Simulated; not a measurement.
# Yb: pressure against volume, fitted and tested on a withheld row

System: Yb, 1 Yb in the cell, space group Fm-3m. From the study “Yb (Fm-3m): phonons against volume”.

Method: DFT PBE, scalar-relativistic, plane waves, PAW. Settings shared by all rows: cutoff 420 eV, 16×16×16 k-mesh, Gaussian occupations, smearing width 0.1 eV. The gap is near zero in part of this series and the runs use smearing, so partly filled states at the band edge can make or hide a soft mode on these k-meshes; denser meshes were not tried.

Each row is one run; the cell is scaled evenly and the fractional positions agree within 0.0002.

The table, with one value held back (times on 4 threads of Arm Neoverse V1, shared host):

| volume (Å³/atom) | pressure (GPa) | time |
| --- | --- | --- |
| 34.563 | 0.623 | 1.7 s |
| 35.098 | 0.302 | 1.5 s |
| 36.167 | -0.284 | 1.6 s |
| 36.701 | ? | 1.4 s |
| 37.414 | -0.876 | 1.7 s |

**Question.** Fit the rows given and predict the pressure at volume = 36.701 Å³/atom.

**Law.** The bulk modulus is B = −dP/d ln V, and it changes with volume, so the pressure is fitted as a parabola in u = ln(V/36.167). In symbols, P = c0 + c1 u + c2 u², with pressure in GPa.

**Fit.** Least squares on 4 rows gives c0 = -0.28369, c1 = -18.5523 and c2 = 31.7594.

| volume (Å³/atom) | u | computed | fit | computed − fit |
| --- | --- | --- | --- | --- |
| 34.563 | -0.045363 | 0.623 | 0.6233 | -0.0003 |
| 35.098 | -0.030003 | 0.302 | 0.3015 | 0.0005 |
| 36.167 | 0 | -0.284 | -0.2837 | -0.0003 |
| 37.414 | 0.033898 | -0.876 | -0.8761 | 0.0001 |

At V = 36.167, where u = 0, the slope gives B = −dP/d ln V = 18.6 GPa. The fit crosses zero pressure at u = -0.0149, V = 35.63 Å³/atom.

**Prediction.** At volume = 36.701 Å³/atom, u = 0.014657, so the law predicts -0.5488 GPa. The computed value is -0.549 GPa, within one unit of its last digit of the prediction. The row lies between fitted rows, so this is an interpolation.

[Hosts, paths, dates, database ids (printed as entryN), source tags and the programs' standing remarks are cut or masked in the printed files.]

[A step with changed settings may run another functional than the one named; its input shows which.]
